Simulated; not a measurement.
# Bands, cutoff and cost in G0W0 for FeSi2 (Cmce), part 2 of 2

Aim: see how the G0W0 gap of FeSi2 (Cmce) on r2SCAN moves with empty bands and screening cutoff, and what each rung costs.

G0W0 on r2SCAN, plane waves, PAW. Known limits of the many-body steps: not at the basis limit; no spin polarisation; d states lean on the start; coarse k mesh.

So far. Step 4 (898 empty bands, screening to 120 eV): Against the run with 2×2×2 mesh, 417 empty bands, screening to 72 eV, the gap moves by −0.12 eV.

In doubt: one-shot GW on d or f shells is unsure (steps 2, 3, 4, 5, 6), so the values of those runs are not to be relied on.

### 5. Changing the frequency model: 2×2×2 mesh, 417 empty bands, screening to 72 eV, plasmon pole

A plasmon pole stands in for the full frequency dependence of the screening; this run shows what that costs in accuracy. Bands and cutoff differ from the step before, so it is read against an earlier run that matches them.

The input, input.yaml:

```yaml
crystal:
  lattice:
    - [4.9315, -3.8955, 0.0]
    - [4.9315, 3.8955, 0.0]
    - [0.0, 0.0, 7.833]
  atoms:
    - { symbol: Fe, position: [0.1914, 0.8086, 0.1851] }
    - { symbol: Fe, position: [0.3086, 0.6914, 0.6851] }
    - { symbol: Fe, position: [0.8086, 0.1914, 0.8149] }
    - { symbol: Fe, position: [0.6914, 0.3086, 0.3149] }
    - { symbol: Fe, position: [0.2146, 0.2146, 0.0] }
    - { symbol: Fe, position: [0.2854, 0.2854, 0.5] }
    - { symbol: Fe, position: [0.7854, 0.7854, 0.0] }
    - { symbol: Fe, position: [0.7146, 0.7146, 0.5] }
    - { symbol: Si, position: [0.3277, 0.4177, 0.2261] }
    - { symbol: Si, position: [0.1723, 0.0823, 0.7261] }
    - { symbol: Si, position: [0.4177, 0.3277, 0.7739] }
    - { symbol: Si, position: [0.0823, 0.1723, 0.2739] }
    - { symbol: Si, position: [0.6723, 0.5823, 0.7739] }
    - { symbol: Si, position: [0.8277, 0.9177, 0.2739] }
    - { symbol: Si, position: [0.5823, 0.6723, 0.2261] }
    - { symbol: Si, position: [0.9177, 0.8277, 0.7261] }
    - { symbol: Si, position: [0.8536, 0.4028, 0.0512] }
    - { symbol: Si, position: [0.6464, 0.0972, 0.5512] }
    - { symbol: Si, position: [0.4028, 0.8536, 0.9488] }
    - { symbol: Si, position: [0.0972, 0.6464, 0.4488] }
    - { symbol: Si, position: [0.1464, 0.5972, 0.9488] }
    - { symbol: Si, position: [0.3536, 0.9028, 0.4488] }
    - { symbol: Si, position: [0.5972, 0.1464, 0.0512] }
    - { symbol: Si, position: [0.9028, 0.3536, 0.5512] }
kpoints:
  mp_grid: { grid: [2, 2, 2] }
hamiltonian:
  xc: r2scan
scf:
  occupations: { method: fixed }
gw:
  n_empty_bands: 417
  ecut_chi: 72
  qp_bands: [v4, c4]
  qp_kpoints: band_edges
  screening: { model: godby_needs }
```

Launch:

```console
dft run input.yaml --threads 24 --pin off --max-ram 82944MiB --backend cuda --events-out ev --progress --plain --runs-dir out --devices 1 --max-vram 78GiB
```

Numbers of over 12 decimals in the logs are rounded to 6 here.

Output:

```text
GPUs: using 1 of 1 available (devices: 1).
[...]
Crystal: 24 atoms, lattice volume = 300.954 Å³
Basis set: ecut = 500 eV, 7647 PW (Γ), exchange–correlation on 192×192×240 points (64 copies of the dense FFT grid, shifted against one another)
Bands: 120, of which v1, the nominal top of the filled ones, is band 96 counted from 1 (95 counted from 0)
Symmetry: 8 space group operations
[...]
k-points: 6 of 8
[...]
0    99     14.4260   -22.7584    -2.9035   -26.7300  0.7351    15.4985    15.4941  root
     0   100     14.4865   -17.4080    -3.4146   -21.6165  0.7596    15.2829    15.2804  root
[...]
5    97     14.3639   -23.4565    -3.2227   -27.8330  0.7300    15.5232    15.5177  root
     5    98     14.3639   -23.4565    -3.2227   -27.8330  0.7300    15.5232    15.5177  root
     5    99     14.5163   -22.9902    -2.7421   -26.8031  0.7375    15.5910    15.5870  root
     5   100     14.5163   -22.9902    -2.7421   -26.8031  0.7375    15.5910    15.5870  root
[key lines of the parts left out:]
SCF converged after 11 iterations
```

Run time: 5.9 s. Hardware: 1 × NVIDIA GB200 (shared by 2 runs) with 24 threads of Arm Neoverse V2, shared host; peak memory 2.7 GiB; 35 s of CPU time.

This step gave:

| Quantity | Value |
| --- | --- |
| bands summed | 513 |
| plasmon-pole fit frequency | 29.66 eV |
| RPA ε∞ on this mesh (eigenvalues) | 21.18, 21.87, 21.97 |
| plane waves in the screening matrix | 417 |
| G0W0 gap on the mesh | 1.278 eV |
| k of the valence top | -0.5, -0.5, 0 |
| k of the conduction bottom | 0, 0, 0 |
| starting gap on the mesh | 0.9668 eV |
| least direct G0W0 gap on the computed points | 1.425 eV |

Against the run with 2×2×2 mesh, 417 empty bands, screening to 72 eV, the gap moves by −0.02 eV.

### 6. Changing the files: 2×2×2 mesh, 417 empty bands, screening to 72 eV, hard PAW files

Other atomic data (hard PAW) test the pseudisation: the cutoff goes from 500 to 1060 eV, with the same valence electrons.

Edit input.yaml of step 5 so:

```diff
@@ -34,2 +34,3 @@
   xc: r2scan
+  pseudopotentials: { kind: paw, source: dft }
 scf:
@@ -41,2 +42,2 @@
   qp_kpoints: band_edges
-  screening: { model: godby_needs }
+  screening: { model: contour_deformation }
```

Output:

```text
GPUs: using 1 of 1 available (devices: 1).
[...]
Crystal: 24 atoms, lattice volume = 300.954 Å³
Basis set: ecut = 1060 eV, 23655 PW (Γ), exchange–correlation on 288×288×360 points (64 copies of the dense FFT grid, shifted against one another)
Bands: 120, of which v1, the nominal top of the filled ones, is band 96 counted from 1 (95 counted from 0)
Symmetry: 8 space group operations
[...]
k-points: 6 of 8
[...]
0    99     14.5575   -22.7561    -2.9905   -26.7331  0.7026    15.5720    15.5439  root
     0   100     14.6157   -17.3849    -3.4652   -21.6047  0.7296    15.3833    15.3702  root
[...]
5    97     14.4934   -23.4633    -3.3141   -27.8380  0.6961    15.5826    15.5541  root
     5    98     14.4934   -23.4633    -3.3141   -27.8380  0.6961    15.5826    15.5541  root
     5    99     14.6466   -22.9916    -2.8255   -26.8055  0.7061    15.6629    15.6350  root
     5   100     14.6466   -22.9916    -2.8255   -26.8055  0.7061    15.6629    15.6350  root
[key lines of the parts left out:]
SCF converged after 12 iterations
```

Wall time 12 s (1 × NVIDIA GB200 (shared by 2 runs) with 24 threads); peak memory 5.7 GiB.

Numbers from this step:

```yaml
bands_summed: 513
rpa_eps_infinity_on_this_mesh_eigenvalues: 21.21, 21.89, 22.00
plane_waves_in_the_screening_matrix: 417
g0w0_gap_on_the_mesh: 1.305 eV
k_of_the_valence_top: -0.5, -0.5, 0
k_of_the_conduction_bottom: 0, 0, 0
starting_gap_on_the_mesh: 0.9630 eV
least_direct_g0w0_gap_on_the_computed_points: 1.389 eV
```

Against the run with 2×2×2 mesh, 417 empty bands, screening to 72 eV, the gap moves by +0.003 eV.

### 7. Side by side

Times are wall times on 1 × NVIDIA GB200 (shared by 2 runs) with 24 threads of Arm Neoverse V2, shared host, good to a factor of about two.

```tsv
mesh	files	frequency	bands summed	cutoff (eV)	start (eV)	G0W0 (eV)	time	host memory (GiB)
2×2×2	default PAW	contour deformation	243	36	0.967	1.557	4.1 s	1.9
2×2×2	default PAW	contour deformation	513	72	0.967	1.302	5.8 s	2.7
2×2×2	default PAW	contour deformation	994	120	0.967	1.184	12 s	3.7
2×2×2	default PAW	plasmon pole	513	72	0.967	1.278	5.9 s	2.7
2×2×2	hard PAW	contour deformation	513	72	0.963	1.305	12 s	5.7
```

The parts of the quasiparticle energy at the two band edges (eV; QP = start + Σx + Σc − Vxc):

```tsv
run	edge	start	Σx	Σc	Vxc	Z	QP
243 bands	valence top	13.05	-28.77	3.76	-26.06	0.71	14.10
243 bands	conduction bottom	14.24	-23.79	-2.78	-27.99	0.71	15.65
513 bands	valence top	12.89	-34.61	5.57	-30.09	0.67	13.94
513 bands	conduction bottom	14.49	-17.41	-3.45	-21.62	0.73	15.24
994 bands	valence top	12.89	-34.61	5.44	-30.09	0.66	13.81
994 bands	conduction bottom	14.49	-17.41	-3.70	-21.62	0.73	14.99
```

 Where G0W0 reorders the edges (243 bands, 513 bands and 994 bands), the two states listed lie further apart at the start than the starting gap.

### 8. What came out

```yaml
243_bands_36_ev: 1.557 eV
513_bands_72_ev: 1.302 eV
994_bands_120_ev: 1.184 eV
mesh_and_start: 2×2×2, r2SCAN
```

**Reading.** From 243 to 994 bands the gap moves by −0.37 eV while the time grows 2.8-fold. The states at the edges change along the series or lie close to crossing, so no limit is drawn from it. The plasmon-pole model gives −0.02 eV against contour deformation, 7 % of the correction (the least direct gap moves by +0.03 eV), and saved no time in this program. Hard PAW files move the gap by +0.003 eV at equal bands and cutoff, −0.004 eV of it in the start. The 2×2×2 mesh is coarse for this cell (its supercell is 13 Å along the shortest edge). The RPA ε∞ on it, from the r2SCAN start, is 20.84, 21.58 and 21.70; such meshes misread the long-range screening, most where the gap is narrow. The runs have no spin polarisation. For a closed low-spin shell that is the natural state; where a d or f shell is open it is a constraint, and the gap is then not the crystal's own. With d states at the gap, one-shot GW leans hard on its start.

[Paths, hosts, dates, memory and timing lines, banners, echoed tables and standing remarks are left out of the program output.]

[Logs are printed without paths, hosts, clocks, repeated set-up lines and the standing remarks that a program may print on its own settings, such as how far it seeks lower states.]

[Runs of the session that timed out or met a known fault of the program may be left out.]

[Cells called generated may have been cut or substituted from an entry of the Crystallography Open Database or the Materials Project.]

[Hosts, paths, dates, database ids (printed as entryN), source tags and the programs' standing remarks are cut or masked in the printed files.]
